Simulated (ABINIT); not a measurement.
# Li2HN (R3m): G0W0 in ABINIT against the exchange cutoff

How does the gap of Li2HN (R3m) converge in the exchange cutoff?

Calculated with ABINIT 10.8.3; PBEsol and many-body steps on it, plane waves.

### Step 1. Starting point

Symmetry: R3m, No. 160, trigonal system. The conventional cell has a = 3.603 Å, b = 3.603 Å, c = 9.097 Å, α = 90.00°, β = 90.00°, γ = 120.00°. Nearest to Li lie 1 H at 1.76 Å and 3 N at 2.09 Å. Nearest to Li lie 4 N at 2.07 to 2.29 Å and 3 H at 2.08 Å. H has 1 N at 1.03 Å and 4 Li at 1.76 to 2.08 Å nearest. Nearest to N lie 1 H at 1.03 Å and 7 Li at 2.07 to 2.29 Å. Farther neighbours and most contacts between anions are not listed.

The cell and positions are those that the Materials Project relaxed with its own functionals (PBE, PBE+U or r2SCAN), kept fixed.

### Step 2. Screening, 4×4×4 mesh, 25 bands, screening to 106.1 eV

This step: ABINIT 10.8.3; RPA screening on PBEsol, plane waves, norm-conserving pseudopotentials.

The RPA dielectric matrix is built and inverted for each q.

File run.abi:

```
acell 3*1.0 Angstrom
rprim 
  1.801550854310 1.040125870694 3.032341226900
  -1.801550854310 1.040125870694 3.032341226900
  0.000000000000 -2.080251741389 3.032341226900
ntypat 3
znucl 3 1 7
natom 4
typat 1 1 2 3
xred 
  0.282210000000 0.282210000000 0.282210000000
  0.747246000000 0.747246000000 0.747246000000
  0.088517000000 0.088517000000 0.088517000000
  0.975026000000 0.975026000000 0.975026000000
pp_dirpath "pseudos"
pseudos "Li.upf, H.upf, N.upf"
ecut 36
ngkpt 4 4 4
nshiftk 1
shiftk 0 0 0
kptopt 1
chksymbreak 0
istwfk *1
occopt 1
irdwfk 1
optdriver 3
nband 25
ecuteps 3.9
inclvkb 2
awtr 1
symchi 1
indata_prefix "in"
outdata_prefix "out"
tmpdata_prefix "tmp"
```

On the command line:

```sh
> OMP_NUM_THREADS=1 mpirun -n 4 abinit run.abi > log
```

Log:

```text
.Version 10.8.3 of ABINIT. v10.8.2 released Aug 2026.

 Symmetries : space group R3 m (#160); Bravais hR (rhombohedral)
[... echo of the input left out ...]
== DATASET  1 ==================================================================
-   mpi_nproc: 4, omp_nthreads: 1 (-1 if OMP is not activated)

--- !DatasetInfo
iteration_state: {dtset: 1, }
dimensions: {natom: 4, nkpt: 13, mband: 25, nsppol: 1, nspinor: 1, nspden: 1, mpw: 2393, }
cutoff_energies: {ecut:  36.0, pawecutdg:  -1.0, }
electrons: {nelect:   1.20000000E+01, charge:   0.00000000E+00, occopt:   1.00000000E+00, tsmear:   1.00000000E-02, }

 SCREENING: Calculation of the susceptibility and dielectric matrices

 Based on a program developped by R.W. Godby, V. Olevano, G. Onida, and L. Reining.
 Incorporated in ABINIT by V. Olevano, G.-M. Rignanese, and M. Torrent.
.Using double precision arithmetic ; gwpc =  8

[... cell and pseudopotentials left out ...]
--------------------------------------------------------------------------------

 ==== K-mesh for the wavefunctions ====
 Number of points in the irreducible wedge :    13
[... list of points left out ...]
 Together with  6 symmetry operations and time-reversal symmetry
 yields    64 points in the full Brillouin Zone.

 ==== Q-mesh for the screening function ====
 Number of points in the irreducible wedge :    13
[... list of points left out ...]
 Together with  6 symmetry operations and time-reversal symmetry
 yields    64 points in the full Brillouin Zone.

 setmesh: FFT mesh size selected  =    25x   25x   25
          total number of points  =        15625

 vcoul_init : cutoff-mode = AUXILIARY_FUNCTION
 q-points for optical limit:   1
     1)      0.000010    0.000020    0.000030

- screening: taking advantage of time-reversal symmetry
- Maximum band index for partially occupied states nbvw = 6
- Remaining bands to be divided among processors   nbcw = 19
- Number of bands treated by each node ~4

 Number of electrons calculated from density =   12.0000; Expected =   12.0000
 average of density, n =  0.052158
 r_s =    1.6603
 omega_plasma =   22.0301 [eV]

 calculating chi0 at frequencies [eV] :
  1    0.000000E+00    0.000000E+00
  2    0.000000E+00    2.203013E+01

--------------------------------------------------------------------------------
  q-point number  1        q = ( 0.000000, 0.000000, 0.000000) [r.l.u.]
--------------------------------------------------------------------------------
[... chi0 elements left out ...]
 For q-point:  0.000010 0.000020 0.000030
  dielectric constant =   3.6227
  dielectric constant without local fields =   4.1214

  Average fulfillment of the sum rule on Im[epsilon] for q-point    1 :     35.04  [%]
[... wings left out ...]
  q-point number  2        q = ( 0.250000, 0.000000, 0.000000) [r.l.u.]
--------------------------------------------------------------------------------
[... chi0 elements left out ...]
  Average fulfillment of the sum rule on Im[epsilon] for q-point    2 :     57.25  [%]

 [... 11 further q-points ...]
```

Elapsed: 4.9 s, on 4 MPI ranks of Arm Neoverse V1, shared host; peak memory 0.42 GiB; 20 s of CPU time.

Numbers from this step:

```
ε∞ with local fields, on this mesh, along the program's q direction : 3.623
the same without local fields                                       : 4.121
plasma frequency                                                    : 22.03 eV
plane waves in the screening matrix                                 : 71
```

Local fields lower ε∞ by 12 %. On a Γ-centred mesh this coarse the value itself is usually too large, while a short band sum pulls it down.

### Step 3. 3.6 Ha

This step: G0W0 on PBEsol, plane waves, norm-conserving pseudopotentials.

Changes to run.abi since step 2:

```diff
@@ -25,8 +25,15 @@
 irdwfk 1
-optdriver 3
+optdriver 4
 nband 25
+gwcalctyp 0
+ecutsigx 3.6
+symsigma 1
+nkptgw 1
+kptgw 
+  0.0000000000 0.0000000000 0.0000000000
+bdgw 
+  5 8
 ecuteps 3.9
-inclvkb 2
-awtr 1
-symchi 1
+irdscr 1
+ppmodel 1
 indata_prefix "in"
```

Log:

```text
.Version 10.8.3 of ABINIT. v10.8.2 released Aug 2026.

 Symmetries : space group R3 m (#160); Bravais hR (rhombohedral)
[... echo of the input left out ...]
== DATASET  1 ==================================================================
-   mpi_nproc: 4, omp_nthreads: 1 (-1 if OMP is not activated)

--- !DatasetInfo
iteration_state: {dtset: 1, }
dimensions: {natom: 4, nkpt: 13, mband: 25, nsppol: 1, nspinor: 1, nspden: 1, mpw: 2393, }
cutoff_energies: {ecut:  36.0, pawecutdg:  -1.0, }
electrons: {nelect:   1.20000000E+01, charge:   0.00000000E+00, occopt:   1.00000000E+00, tsmear:   1.00000000E-02, }

 SIGMA: Calculation of the GW corrections

 Based on a program developped by R.W. Godby, V. Olevano, G. Onida, and L. Reining.
 Incorporated in ABINIT by V. Olevano, G.-M. Rignanese, and M. Torrent.
.Using double precision arithmetic ; gwpc =  8

[... cell and pseudopotentials left out ...]
--------------------------------------------------------------------------------

 ==== K-mesh for the wavefunctions ====
 Number of points in the irreducible wedge :    13
[... list of points left out ...]
 Together with  6 symmetry operations and time-reversal symmetry
 yields    64 points in the full Brillouin Zone.

 ==== Q-mesh for screening function ====
 Number of points in the irreducible wedge :    13
[... list of points left out ...]
 Together with  6 symmetry operations and time-reversal symmetry
 yields    64 points in the full Brillouin Zone.

 vcoul_init : cutoff-mode = AUXILIARY_FUNCTION
 q-points for optical limit:   1
     1)      0.000010    0.000020    0.000030
 setmesh: FFT mesh size selected  =    25x   25x   25
          total number of points  =        15625

 Number of electrons calculated from density =   12.0000; Expected =   12.0000
 average of density, n =  0.052158
 r_s =    1.6603
 omega_plasma =   22.0301 [eV]

 === KS Band Gaps ===
  >>>> For spin  1
   Minimum direct gap =   2.4084 [eV], located at k-point      :   0.0000  0.0000  0.0000
   Fundamental gap    =   2.4084 [eV], Top of valence bands at :   0.0000  0.0000  0.0000
                                       Bottom of conduction at :   0.0000  0.0000  0.0000
 SIGMA fundamental parameters:
 PLASMON POLE MODEL  1
 number of plane-waves for SigmaX                   65
 number of plane-waves for SigmaC and W             65
 number of plane-waves for wavefunctions          2373
 number of bands                                    25
 number of independent spin polarizations            1
 number of spinorial components                      1
 number of k-points in IBZ                          13
 number of q-points in IBZ                          13
 number of symmetry operations                       6
 number of k-points in BZ                           64
 number of q-points in BZ                           64
 number of frequencies for dSigma/dE                 9
 frequency step for dSigma/dE [eV]                0.25
 number of omega for Sigma on real axis              0
 max omega for Sigma on real axis  [eV]           0.00
 zcut for avoiding poles [eV]                     0.10

 EPSILON^-1 parameters (SCR file):
 dimension of the eps^-1 matrix on file             71
 dimension of the eps^-1 matrix used                65
 number of plane-waves for wavefunctions          2373
 number of bands                                    25
 number of q-points in IBZ                          13
 number of frequencies                               2
 number of real frequencies                          1
 number of imag frequencies                          1

 matrix elements of self-energy operator (all in [eV])

 Perturbative Calculation

--- !SelfEnergy_ee
iteration_state: {dtset: 1, }
kpoint     : [   0.000,    0.000,    0.000, ]
spin       : 1
KS_gap     :    2.408
QP_gap     :    3.589
Delta_QP_KS:    1.181
data: !SigmaeeData |
     Band     E0 <VxcDFT>   SigX SigC(E0)      Z dSigC/dE  Sig(E)    E-E0       E
        5   1.344 -15.942 -18.698   3.525   0.775  -0.290 -15.346   0.596   1.940
        6   1.344 -15.942 -18.698   3.525   0.775  -0.290 -15.346   0.596   1.940
        7   3.753 -10.253  -4.976  -3.112   0.821  -0.218  -8.476   1.777   5.529
        8   8.129  -9.332  -3.718  -3.471   0.827  -0.210  -7.560   1.771   9.900

== END DATASET(S) ==============================================================
================================================================================

 -outvars: echo values of variables after computation  --------
           etotal      0.0000000000E+00
            nband          25
             nkpt          13
          spgroup         160
 [... the other variables as echoed above ...]

 Calculation completed.
```

Wall time 2.3 s (4 MPI ranks); peak memory 0.1 GiB; 8.8 s of CPU time.

Numbers from this step:

```
G0W0 gap on the points computed              : 3.589 eV
starting gap on the mesh                     : 2.408 eV
k of the valence top                         : 0, 0, 0
k of the conduction bottom                   : 0, 0, 0
Z at the valence top                         : 0.775
Z at the conduction bottom                   : 0.821
least direct G0W0 gap on the computed points : 3.589 eV
```

### Step 4. 7.2 Ha

Changes to run.abi since step 3:

```diff
@@ -28,3 +28,3 @@
 gwcalctyp 0
-ecutsigx 3.6
+ecutsigx 7.2
 symsigma 1
```

Log:

```text
.Version 10.8.3 of ABINIT. v10.8.2 released Aug 2026.

 Symmetries : space group R3 m (#160); Bravais hR (rhombohedral)
[... echo of the input left out ...]
== DATASET  1 ==================================================================
-   mpi_nproc: 4, omp_nthreads: 1 (-1 if OMP is not activated)

--- !DatasetInfo
iteration_state: {dtset: 1, }
dimensions: {natom: 4, nkpt: 13, mband: 25, nsppol: 1, nspinor: 1, nspden: 1, mpw: 2393, }
cutoff_energies: {ecut:  36.0, pawecutdg:  -1.0, }
electrons: {nelect:   1.20000000E+01, charge:   0.00000000E+00, occopt:   1.00000000E+00, tsmear:   1.00000000E-02, }

 SIGMA: Calculation of the GW corrections

 Based on a program developped by R.W. Godby, V. Olevano, G. Onida, and L. Reining.
 Incorporated in ABINIT by V. Olevano, G.-M. Rignanese, and M. Torrent.
.Using double precision arithmetic ; gwpc =  8

[... cell and pseudopotentials left out ...]
--------------------------------------------------------------------------------

 ==== K-mesh for the wavefunctions ====
 Number of points in the irreducible wedge :    13
[... list of points left out ...]
 Together with  6 symmetry operations and time-reversal symmetry
 yields    64 points in the full Brillouin Zone.

 ==== Q-mesh for screening function ====
 Number of points in the irreducible wedge :    13
[... list of points left out ...]
 Together with  6 symmetry operations and time-reversal symmetry
 yields    64 points in the full Brillouin Zone.

 vcoul_init : cutoff-mode = AUXILIARY_FUNCTION
 q-points for optical limit:   1
     1)      0.000010    0.000020    0.000030
 setmesh: FFT mesh size selected  =    27x   27x   27
          total number of points  =        19683

 Number of electrons calculated from density =   12.0000; Expected =   12.0000
[...]
number of k-points in IBZ                          13
 number of q-points in IBZ                          13
 number of symmetry operations                       6
 number of k-points in BZ                           64
 number of q-points in BZ                           64
 number of frequencies for dSigma/dE                 9
 frequency step for dSigma/dE [eV]                0.25
 number of omega for Sigma on real axis              0
 max omega for Sigma on real axis  [eV]           0.00
 zcut for avoiding poles [eV]                     0.10

 EPSILON^-1 parameters (SCR file):
 dimension of the eps^-1 matrix on file             71
 dimension of the eps^-1 matrix used                71
 number of plane-waves for wavefunctions          2373
 number of bands                                    25
 number of q-points in IBZ                          13
 number of frequencies                               2
 number of real frequencies                          1
 number of imag frequencies                          1

 matrix elements of self-energy operator (all in [eV])

 Perturbative Calculation

--- !SelfEnergy_ee
iteration_state: {dtset: 1, }
kpoint     : [   0.000,    0.000,    0.000, ]
spin       : 1
KS_gap     :    2.408
QP_gap     :    3.787
Delta_QP_KS:    1.379
data: !SigmaeeData |
     Band     E0 <VxcDFT>   SigX SigC(E0)      Z dSigC/dE  Sig(E)    E-E0       E
        5   1.344 -15.942 -19.609   3.534   0.774  -0.291 -16.045  -0.103   1.241
        6   1.344 -15.942 -19.609   3.534   0.774  -0.291 -16.045  -0.103   1.241
        7   3.753 -10.253  -5.595  -3.104   0.820  -0.219  -8.977   1.275   5.028
        8   8.129  -9.332  -3.977  -3.468   0.827  -0.210  -7.772   1.559   9.688

== END DATASET(S) ==============================================================
================================================================================

 -outvars: echo values of variables after computation  --------
           etotal      0.0000000000E+00
            nband          25
             nkpt          13
          spgroup         160
 [... the other variables as echoed above ...]

 Calculation completed.
```

It took 2.3 s on 4 MPI ranks; peak memory 0.1 GiB; 8.9 s of CPU time.

Numbers from this step:

```
G0W0 gap on the points computed              : 3.787 eV
starting gap on the mesh                     : 2.408 eV
k of the valence top                         : 0, 0, 0
k of the conduction bottom                   : 0, 0, 0
Z at the valence top                         : 0.774
Z at the conduction bottom                   : 0.82
least direct G0W0 gap on the computed points : 3.787 eV
```

(Part 1 of 2 ends here.)

[Paths, hosts, dates, memory and timing lines, banners, echoed tables and standing remarks are left out of the program output.]

[Logs are printed without paths, hosts, clocks, repeated set-up lines and the standing remarks that a program may print on its own settings, such as how far it seeks lower states.]

[Runs of the session that timed out or met a known fault of the program may be left out.]

[Hosts, paths, dates, database ids (printed as entryN), source tags and the programs' standing remarks are cut or masked in the printed files.]

[G0W0 gaps are taken among the corrected bands and points alone; a level outside them can change the order at an edge.]

[Where the unnamed code stands beside ABINIT at settings called matched, ABINIT's density can come from a denser mesh and the files from another edition; pairs whose starting gaps differed by over 0.03 eV were left out, so agreement reads better than it is.]
